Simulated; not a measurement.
System: NaCrO2, space group R-3m.

```cif
data_structure
_symmetry_space_group_name_H-M 'P 1'
_symmetry_Int_Tables_number 1
_cell_length_a 11.1833
_cell_length_b 10.7811
_cell_length_c 10.7811
_cell_angle_alpha 15.848
_cell_angle_beta 15.414
_cell_angle_gamma 15.414
_cell_volume 81.44
loop_
_atom_site_label
_atom_site_type_symbol
_atom_site_fract_x
_atom_site_fract_y
_atom_site_fract_z
_atom_site_occupancy
Na1 Na 0.75000 0.50000 0.50000 1
Na2 Na 0.25000 0.50000 0.50000 1
Cr3 Cr 0.00000 0.00000 0.00000 1
Cr4 Cr 0.50000 0.00000 0.00000 1
O5 O 0.86640 0.26720 0.26720 1
O6 O 0.36640 0.26720 0.26720 1
O7 O 0.63360 0.73280 0.73280 1
O8 O 0.13360 0.73280 0.73280 1
```

Computed with an electronic-structure code: PBEsol with U = 3.5 eV on Cr d; plane-wave spin-polarised DFT, collinear, PAW, self-consistent single point; PAW set soft_1. Settings: cutoff 420 eV, 5×10×10 k-mesh, Fermi-Dirac occupations, smearing width 0.05 eV, search for lower states off, initial order antiferro q=(1/2,1/2,1/2) +-, supercell matrix ([2, 0, 0], [1, 1, 0], [1, 0, 1]), start orbitals matrices of the lowest run so far, PAW set soft 1, starting moments 0 0 3 -3 0 0 0 0 μB. Functional: PBEsol with U = 3.5 eV on Cr d. The cell is a database entry; whether it is the phase that this substance takes at low temperature was not checked, so the results belong to this structure alone. The program's own search for lower states was off in the run that this rests on.

**Question.** Give the site moment at this level of theory.

Opposed moments of equal size cancel, so the cell has no net moment. Symmetry leaves 3 kinds of site among the 8 atoms, and equivalent atoms carry values of equal size. Of the site moment by atom, the largest in size is 2.50 μB, on Cr3.

Site moment by atom:

```csv
atom,site moment (μB)
Na1,0.00
Na2,0.00
Cr3,2.50
Cr4,-2.50
O5,0.03
O6,-0.03
O7,-0.03
O8,0.03
```

The run (SCF, PBEsol+U, spin-polarised, NaCrO2, 8 atoms, k-mesh 5×10×10, cutoff 420 eV) took 33 s on 4 threads of Arm Neoverse V1, shared host.

[Logs and program files are shortened in this print: banners, set-up blocks, solver, clock and traceback lines can be left out without a mark of their own.]

[Logs are printed without paths, hosts, clocks, repeated set-up lines and the standing remarks that a program may print on its own settings, such as how far it seeks lower states.]

[Hosts, paths, dates, database ids (printed as entryN), source tags and the programs' standing remarks are cut or masked in the printed files.]

[Where a cell is said to come from a database of computed structures, the database is the Materials Project.]
